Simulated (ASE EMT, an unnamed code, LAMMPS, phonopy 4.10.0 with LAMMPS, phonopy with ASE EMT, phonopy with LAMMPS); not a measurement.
# AlCu (Pm-3m): interatomic potentials against DFT phonons, part 5 of 6

How near do fitted potentials come to DFT for the vibrations of AlCu (Pm-3m)?

unnamed code; DFT LDA, scalar-relativistic, plane waves, PAW (first level; the others are named where they enter).

So far, highest frequency (cm⁻¹): step 8 (force constants by phonopy, LAMMPS angular-dependent potential (AlCu) (own cell)) 455; step 14 (force constants by phonopy, LAMMPS analytic bond order (AlCu) (own cell)) 340; step 18 (from forces to phonons, LAMMPS EAM (Cai and Ye, AlCu) (own cell)) 297.

## Step 19: Side by side: unnamed-code LDA and LAMMPS EAM (Cai and Ye, AlCu) (own cell)

Numbers from this step:

```yaml
root_mean_square_difference: 6.4 cm⁻¹
largest_difference: 6.4 cm⁻¹
root_mean_square_difference_on_the_path: 29 cm⁻¹
largest_difference_on_the_path: 91.7 cm⁻¹
```

Optical modes, paired by symmetry label. Frequencies side by side, by row:

```
q (reciprocal lattice)  mode  unnamed LDA (cm⁻¹)  LAMMPS EAM (Cai and Ye, AlCu) (own cell) (cm⁻¹)
                 0 0 0     4              258.6                                              265
                 0 0 0     5              258.6                                              265
                 0 0 0     6              258.6                                              265
```

Lines: unnamed-code LDA. The phonon branches at the labelled points (cm⁻¹):

```
  point  branch 1  branch 2  branch 3  branch 4  branch 5  branch 6
      Γ         0         0         0       259       259       259
halfway        93        93       117       248       248       298
      X       133       133       158       235       235       336
halfway       103       105       147       239       291       331
      M        59        59       160       243       328       328
halfway       -38       123       153       243       290       297
      Γ         0         0         0       259       259       259
halfway        68        68       148       283       283       301
      R       109       109       109       289       289       289
halfway        85       108       126       259       298       323
      X       133       133       158       235       235       336
      R       109       109       109       289       289       289
halfway        76        76       137       267       312       312
      M        59        59       160       243       328       328
```

The same for LAMMPS EAM (Cai and Ye, AlCu) (own cell):

```
point  branch 1  branch 2  branch 3  branch 4  branch 5  branch 6
    Γ         0         0         0       265       265       265
    X       145       145       152       220       220       266
    M       -33       -33       146       216       297       297
    Γ         0         0         0       265       265       265
    R       151       151       151       258       258       258
    X       145       145       152       220       220       266
    R       151       151       151       258       258       258
    M       -33       -33       146       216       297       297
```

The first set of phonon branches as a text plot (rows in cm⁻¹):

```
    328 |     ************                          ******    ***
    312 |    *       *    ***            ***      **        **
    297 |   *       *       *           *   *** ******    **
    281 |  *       *         **        ***********    *   **
    266 |**                   *********           ***       **
    250 | ****   **    **    *****                   ***      ***
    235 |     *********  ****                          ***
    219 |
    203 |
    188 |
    172 |
    157 |      **   *******  *        **                **    ***
    141 |     * ****       ** *      *  *              * *   *
    125 |    *** **                      *        *******  **
    110 |   **     *      *  * *          * ****** ****   *
     94 |   *       *    *    *     *     ***   ***  *     *
     79 |  *         *          *        *        ***       **
     63 |  *          ***      *       **                     ***
     48 | *              *      ** *  *
     32 | *               *         **
     16 |*                       * *
      1 |                         *
    -15 |                  *    **
    -30 |                   ****
         Γ      X      M          Γ            R         R      M
```

Differences on the mesh leave out the acoustic modes at Γ and count each listed wavevector once.

The two meshes share Γ alone, where the optical modes differ by 6.4 cm⁻¹ at most; along the path, away from Γ and branch by branch, the interpolated bands part by up to 92 cm⁻¹.

## Step 20: Relaxing the cell, LAMMPS MEAM (Jelinek, AlSiMgCuFe)

A level has its own equilibrium cell, which is sought here; levels that aren't relaxed below take the first one's cell. A fitted potential has no electrons, so forces cost next to nothing and the supercell can be larger; its curvature is only as good as its fit.

This step: MEAM (Jelinek, AlSiMgCuFe) interatomic potential (LAMMPS 22 Jul 2025).

Contents of relax.py:

```python
import os
import numpy as np
from ase.io import read, write
from ase.calculators.lammpslib import LAMMPSlib
from ase.constraints import FixSymmetry
from ase.optimize import BFGS
from ase.filters import FrechetCellFilter

def calculator(label):
    return LAMMPSlib(lmpcmds=['pair_style meam', 'pair_coeff * * library.meam AlS SiS MgS CuS FeS AlSiMgCuFe.meam AlS CuS'],
                     atom_types={'Al': 1, 'Cu': 2}, lammps_header=['units metal', 'atom_style atomic', 'atom_modify map array sort 0 0'], log_file=label + '.lammps', keep_alive=True)

atoms = read('POSCAR')
atoms.set_constraint(FixSymmetry(atoms, symprec=1e-3))
atoms.calc = calculator('relax')
opt = BFGS(FrechetCellFilter(atoms), trajectory='relax.traj')
if not opt.run(fmax=0.002, steps=80):
    raise RuntimeError('relaxation not converged')
print('cell', atoms.cell.cellpar().round(4), 'volume per atom', round(atoms.get_volume() / len(atoms), 4))
```

Contents of POSCAR:

```
Al Cu
 1.0000000000000000
     2.9224858520123549   -0.0000000000000000    0.0000000000000000
    -0.0000000000000000    2.9224858520123549    0.0000000000000000
     0.0000000000000000    0.0000000000000000    2.9224858520123549
 Al  Cu 
   1   1
Direct
  0.0000000000000000  0.0000000000000000 -0.0000000000000000
  0.5000000000000000  0.5000000000000000  0.5000000000000000
```

The run is started by

```
$ python relax.py
```

What it wrote:

```text
[clock times left out]
Step          Energy          fmax
BFGS:    0       -7.122940        1.383107
BFGS:    1       -7.194187        1.024188
BFGS:    2       -7.287834        0.109648
BFGS:    3       -7.289049        0.010533
BFGS:    4       -7.289061        0.000129
cell [ 3.0473  3.0473  3.0473 90.     90.     90.    ] volume per atom 14.1482
```

Step by step:

```
step  energy less that of the first step (eV)  volume (Å³)
   1                                   0.0000        24.96
   2                                  -0.0712        25.71
   3                                  -0.1649        27.98
   4                                  -0.1661        28.27
   5                                  -0.1661        28.30
```

```
conventional cell, symmetrised  before  after   change
                         a (Å)   2.922  3.047   +4.3 %
                         b (Å)   2.922  3.047   +4.3 %
                         c (Å)   2.922  3.047   +4.3 %
              volume (Å³/atom)   12.48  14.15  +13.4 %
```

Final coordinates:

```
Al Cu
1.0
     3.04726    0.00000    0.00000
     0.00000    3.04726    0.00000
     0.00000    0.00000    3.04726
Al Cu
1 1
Direct
  0.00000 0.00000 0.00000
  0.50000 0.50000 0.50000
```

Worked out from the results:

```
volume per atom : 14.15 Å³
```

Its volume is 13.4 % above that of the first level.

## Step 21: Displaced cells, LAMMPS MEAM (Jelinek, AlSiMgCuFe) (own cell)

Contents of forces.py:

```python
import os
import numpy as np
from ase.io import read, write
from ase.calculators.lammpslib import LAMMPSlib
from glob import glob

def calculator(label):
    return LAMMPSlib(lmpcmds=['pair_style meam', 'pair_coeff * * library.meam AlS SiS MgS CuS FeS AlSiMgCuFe.meam AlS CuS'],
                     atom_types={'Al': 1, 'Cu': 2}, lammps_header=['units metal', 'atom_style atomic', 'atom_modify map array sort 0 0'], log_file=label + '.lammps', keep_alive=True)

forces = []
for name in sorted(glob('POSCAR-*')):
    atoms = read(name, format='vasp')
    atoms.calc = calculator(name.replace('POSCAR', 'disp'))
    forces.append(atoms.get_forces())
    print(name, 'energy', round(atoms.get_potential_energy(), 6), 'eV  largest force', round(float(abs(forces[-1]).max()), 5), 'eV/A', flush=True)
np.save('forces.npy', np.array(forces))
```

Contents of POSCAR:

```
Al Cu
 1.0000000000000000
     3.0472637999999996    0.0000000000000000    0.0000000000000000
     0.0000000000000000    3.0472637999999996    0.0000000000000000
     0.0000000000000000    0.0000000000000000    3.0472637999999996
 Al  Cu 
   1   1
Direct
  0.0000000000000000  0.0000000000000000  0.0000000000000000
  0.4999999999999999  0.4999999999999999  0.4999999999999999
```

Contents of displace.py:

```python
import phonopy
from phonopy.interface.calculator import read_crystal_structure, write_supercells_with_displacements

cell, info = read_crystal_structure('POSCAR', interface_mode='vasp')
ph = phonopy.Phonopy(cell, supercell_matrix=[4, 4, 4], primitive_matrix='P')
ph.generate_displacements(distance=0.03)
write_supercells_with_displacements('vasp', ph.supercell, ph.supercells_with_displacements)
ph.save('phonopy_disp.yaml')
print(len(ph.supercells_with_displacements), 'displaced supercells of', len(ph.supercell), 'atoms')
```

The run is started by

```
$ python displace.py
$ python forces.py
```

What it wrote:

```text
POSCAR-001 energy -466.496639 eV  largest force 0.21644 eV/A
POSCAR-002 energy -466.496987 eV  largest force 0.19318 eV/A
```

The largest force components lie between 0.19 and 0.22 eV/Å.

## Step 22: Force constants by phonopy, LAMMPS MEAM (Jelinek, AlSiMgCuFe) (own cell)

Contents of phonons.py:

```python
import numpy as np
import phonopy

ph = phonopy.load('phonopy_disp.yaml', produce_fc=False, is_nac=False)
f = np.load('forces.npy')
ph.forces = f - f.mean(axis=1, keepdims=True)
ph.produce_force_constants()
ph.symmetrize_force_constants()
ph.run_mesh([4, 4, 4], is_gamma_center=True)
for q, w, x in zip(ph.mesh.qpoints, ph.mesh.weights, ph.mesh.frequencies):
    print('q', np.round(q, 4), 'weight', w, 'THz', np.round(x, 3))
ph.run_mesh([15, 15, 15], is_gamma_center=True)
ph.run_thermal_properties(temperatures=[100, 300], cutoff_frequency=0.05)
for t, F, S, C in zip(*ph.thermal_properties.thermal_properties):
    print(f'T {t:.0f} K  F {F:.3f} kJ/mol  S {S:.3f} J/K/mol  Cv {C:.3f} J/K/mol')
```

The run is started by

```
$ python phonons.py
```

What it wrote:

```text
q [0. 0. 0.] weight 1 THz [-0.    -0.     0.     8.807  8.807  8.807]
q [0.25 0.   0.  ] weight 6 THz [2.746 2.746 3.601 7.819 7.819 8.45 ]
q [-0.5  0.   0. ] weight 3 THz [4.83  4.83  5.051 6.352 6.352 8.722]
q [0.25 0.25 0.  ] weight 12 THz [1.939 3.785 4.971 7.409 7.925 9.384]
q [-0.5   0.25  0.  ] weight 12 THz [ 3.622  3.704  4.805  7.11   9.322 10.309]
q [-0.5 -0.5  0. ] weight 3 THz [ 3.214  3.214  4.781  8.041 11.588 11.588]
q [0.25 0.25 0.25] weight 8 THz [3.28  3.28  4.529 8.232 8.232 8.89 ]
q [-0.5   0.25  0.25] weight 12 THz [3.659 3.867 4.942 6.69  9.385 9.868]
q [-0.5  -0.5   0.25] weight 6 THz [3.766 3.766 4.882 7.204 9.659 9.659]
q [-0.5 -0.5 -0.5] weight 1 THz [4.982 4.982 4.982 7.038 7.038 7.038]
T 100 K  F 6.845 kJ/mol  S 16.502 J/K/mol  Cv 26.259 J/K/mol
T 300 K  F -0.992 kJ/mol  S 57.843 J/K/mol  Cv 45.481 J/K/mol
```

Worked out from the results:

```
share of modes beyond 3i cm⁻¹ on the dense interpolated mesh       : 0
mean frequency                                                     : 206.4 cm⁻¹
Debye temperature (second moment)                                  : 416 K
logarithmic mean frequency                                         : 186.1 cm⁻¹
lowest frequency on the path                                       : 0 cm⁻¹
highest optical zone-centre mode (no LO-TO term)                   : 293.8 cm⁻¹
lowest optical zone-centre mode                                    : 293.8 cm⁻¹
lowest mode on the q mesh (acoustic ones at the zone centre apart) : 64.68 cm⁻¹
zero-point energy per atom                                         : 38.39 meV
heat capacity at 300 K                                             : 22.74 J/(mol atoms K)
vibrational entropy at 300 K                                       : 28.93 J/(mol atoms K)
```

No LO-TO term; unit eigenvectors of the mass-weighted matrix. Modes at Γ, with each element's share of the kinetic energy:

```
mode  frequency (cm⁻¹)  symmetry  Al %  Cu %
   1               0.0       T1u    30    70
   2               0.0       T1u    30    70
   3               0.0       T1u    30    70
   4             293.8       T1u    70    30
   5             293.8       T1u    70    30
   6             293.8       T1u    70    30
```

Frequencies (cm⁻¹) at each irreducible wavevector; negative means imaginary. Frequencies by wavevector:

```
 q (fractions)  star  mode 1  mode 2  mode 3  mode 4  mode 5  mode 6
         0 0 0     1       0       0       0   293.8   293.8   293.8
      0.25 0 0     6    91.6    91.6   120.1   260.8   260.8   281.9
      -0.5 0 0     3   161.1   161.1   168.5   211.9   211.9   290.9
   0.25 0.25 0    12   64.68   126.2   165.8   247.1   264.4     313
   -0.5 0.25 0    12   120.8   123.5   160.3   237.2     311   343.9
   -0.5 -0.5 0     3   107.2   107.2   159.5   268.2   386.5   386.5
0.25 0.25 0.25     8   109.4   109.4   151.1   274.6   274.6   296.5
-0.5 0.25 0.25    12     122     129   164.9   223.2   313.1   329.2
-0.5 -0.5 0.25     6   125.6   125.6   162.9   240.3   322.2   322.2
-0.5 -0.5 -0.5     1   166.2   166.2   166.2   234.8   234.8   234.8
```

The highest optical mode at Γ goes from 259 cm⁻¹ in the first level to 294 cm⁻¹, in a cell 13.4 % larger.

## Step 23: The two compared: unnamed-code LDA and LAMMPS MEAM (Jelinek, AlSiMgCuFe) (own cell)

Worked out from the results:

* root-mean-square difference: 35.2 cm⁻¹
* largest difference: 35.2 cm⁻¹
* root-mean-square difference on the path: 32.9 cm⁻¹
* largest difference on the path: 109.4 cm⁻¹

Optical modes, paired by symmetry label. Frequencies side by side, by row:

```
q (reciprocal lattice)  mode  unnamed LDA (cm⁻¹)  LAMMPS MEAM (Jelinek, AlSiMgCuFe) (own cell) (cm⁻¹)
                 0 0 0     4              258.6                                                293.8
                 0 0 0     5              258.6                                                293.8
                 0 0 0     6              258.6                                                293.8
```

Lines: unnamed-code LDA. The phonon branches at the labelled points (cm⁻¹):

```
  point  branch 1  branch 2  branch 3  branch 4  branch 5  branch 6
      Γ         0         0         0       259       259       259
halfway        93        93       117       248       248       298
      X       133       133       158       235       235       336
halfway       103       105       147       239       291       331
      M        59        59       160       243       328       328
halfway       -38       123       153       243       290       297
      Γ         0         0         0       259       259       259
halfway        68        68       148       283       283       301
      R       109       109       109       289       289       289
halfway        85       108       126       259       298       323
      X       133       133       158       235       235       336
      R       109       109       109       289       289       289
halfway        76        76       137       267       312       312
      M        59        59       160       243       328       328
```

The same for LAMMPS MEAM (Jelinek, AlSiMgCuFe) (own cell):

```
point  branch 1  branch 2  branch 3  branch 4  branch 5  branch 6
    Γ         0         0         0       294       294       294
    X       161       161       168       212       212       291
    M       107       107       160       268       386       386
    Γ         0         0         0       294       294       294
    R       166       166       166       235       235       235
    X       161       161       168       212       212       291
    R       166       166       166       235       235       235
    M       107       107       160       268       386       386
```

The first set of phonon branches as a text plot (rows in cm⁻¹):

```
    378 |
    360 |
    342 |      ****                                    ***
    325 |     *    ********                        ****       ***
    307 |    *      **     **           *****    ****       **
    289 |   *                *         **********    *    **
    272 | **       *         ****    ***         ***  *     **
    254 |****    **          ********               ****      **
    236 |    ****************                          ***      *
    218 |
    201 |
    183 |
    165 |      **     ****             *                 *     **
    148 |     *  * ***    ****        * *              **     *
    130 |    ******        ** *      *   *         *******  **
    112 |   **     *      *  * *          * ******* ***   **
     95 |   *       **   *    *     *     ***   **** *     *
     77 |  *         *  *      **       **        ***       **
     59 |  *          ***          *   *                      ***
     42 | *              **     **   **
     24 |*                       *  *
      6 |                         **
    -12 |                  *    **
    -29 |                   ****
         Γ      X      M          Γ            R         R      M
```

Differences on the mesh leave out the acoustic modes at Γ and count each listed wavevector once.

The two meshes share Γ alone, where the optical modes differ by 35.2 cm⁻¹ at most; along the path, away from Γ and branch by branch, the interpolated bands part by up to 109 cm⁻¹.

## Step 24: Relaxing the cell, ASE EMT EMT

A level has its own equilibrium cell, which is sought here; levels that aren't relaxed below take the first one's cell. A fitted potential has no electrons, so forces cost next to nothing and the supercell can be larger; its curvature is only as good as its fit.

This step: effective-medium theory potential (ASE EMT 3.29).

Contents of relax.py:

```python
import os
import numpy as np
from ase.io import read, write
from ase.calculators.emt import EMT
from ase.constraints import FixSymmetry
from ase.optimize import BFGS
from ase.filters import FrechetCellFilter

def calculator(label):
    return EMT()

atoms = read('POSCAR')
atoms.set_constraint(FixSymmetry(atoms, symprec=1e-3))
atoms.calc = calculator('relax')
opt = BFGS(FrechetCellFilter(atoms), trajectory='relax.traj')
if not opt.run(fmax=0.002, steps=80):
    raise RuntimeError('relaxation not converged')
print('cell', atoms.cell.cellpar().round(4), 'volume per atom', round(atoms.get_volume() / len(atoms), 4))
```

Contents of POSCAR:

```
Al Cu
 1.0000000000000000
     2.9224858520123549   -0.0000000000000000    0.0000000000000000
    -0.0000000000000000    2.9224858520123549    0.0000000000000000
     0.0000000000000000    0.0000000000000000    2.9224858520123549
 Al  Cu 
   1   1
Direct
  0.0000000000000000  0.0000000000000000 -0.0000000000000000
  0.5000000000000000  0.5000000000000000  0.5000000000000000
```

The run is started by

```
$ OMP_NUM_THREADS=2 python relax.py
```

What it wrote:

```text
[clock times left out]
Step          Energy          fmax
BFGS:    0        0.431577        0.848563
BFGS:    1        0.402952        0.726137
BFGS:    2        0.321715        0.027146
BFGS:    3        0.321606        0.001274
cell [ 3.0521  3.0521  3.0521 90.     90.     90.    ] volume per atom 14.2162
```

Relaxation path:

```
step  energy less that of the first step (eV)  volume (Å³)
   1                                   0.0000        24.96
   2                                  -0.0286        25.42
   3                                  -0.1099        28.31
   4                                  -0.1100        28.43
```

```
conventional cell, symmetrised  before  after   change
                         a (Å)   2.922  3.052   +4.4 %
                         b (Å)   2.922  3.052   +4.4 %
                         c (Å)   2.922  3.052   +4.4 %
              volume (Å³/atom)   12.48  14.22  +13.9 %
```

The relaxed structure:

```cif
data_structure
_symmetry_space_group_name_H-M 'P 1'
_symmetry_Int_Tables_number 1
_cell_length_a 3.0521
_cell_length_b 3.0521
_cell_length_c 3.0521
_cell_angle_alpha 90.000
_cell_angle_beta 90.000
_cell_angle_gamma 90.000
_cell_volume 28.43
loop_
_atom_site_label
_atom_site_type_symbol
_atom_site_fract_x
_atom_site_fract_y
_atom_site_fract_z
_atom_site_occupancy
Al1 Al 0.00000 0.00000 0.00000 1
Cu2 Cu 0.50000 0.50000 0.50000 1
```

Numbers from this step:

```yaml
volume_per_atom: 14.22 Å³
```

Its volume is 13.9 % above that of the first level.

## Step 25: Forces on displaced supercells, ASE EMT EMT (own cell)

Contents of forces.py:

```python
import os
import numpy as np
from ase.io import read, write
from ase.calculators.emt import EMT
from glob import glob

def calculator(label):
    return EMT()

forces = []
for name in sorted(glob('POSCAR-*')):
    atoms = read(name, format='vasp')
    atoms.calc = calculator(name.replace('POSCAR', 'disp'))
    forces.append(atoms.get_forces())
    print(name, 'energy', round(atoms.get_potential_energy(), 6), 'eV  largest force', round(float(abs(forces[-1]).max()), 5), 'eV/A', flush=True)
np.save('forces.npy', np.array(forces))
```

Contents of POSCAR:

```
Al Cu
 1.0000000000000000
     3.0521373000000014    0.0000000000000000    0.0000000000000000
     0.0000000000000000    3.0521373000000014    0.0000000000000000
     0.0000000000000000    0.0000000000000000    3.0521373000000014
 Al  Cu 
   1   1
Direct
  0.0000000000000000  0.0000000000000000  0.0000000000000000
  0.5000000000000000  0.5000000000000000  0.5000000000000000
```

displace.py is that of step 21.

The run is started by

```
$ python displace.py
$ OMP_NUM_THREADS=2 python forces.py
```

What it wrote:

```text
POSCAR-001 energy 20.585266 eV  largest force 0.16366 eV/A
POSCAR-002 energy 20.584694 eV  largest force 0.12554 eV/A
```

The largest force components lie between 0.13 and 0.16 eV/Å.

(Continued in part 6 of 6.)

[Host names and launcher messages were left out of these logs when they were recorded.]

[Logs are printed without paths, hosts, clocks, repeated set-up lines and the standing remarks that a program may print on its own settings, such as how far it seeks lower states.]

[Hosts, paths, dates, database ids (printed as entryN), source tags and the programs' standing remarks are cut or masked in the printed files.]
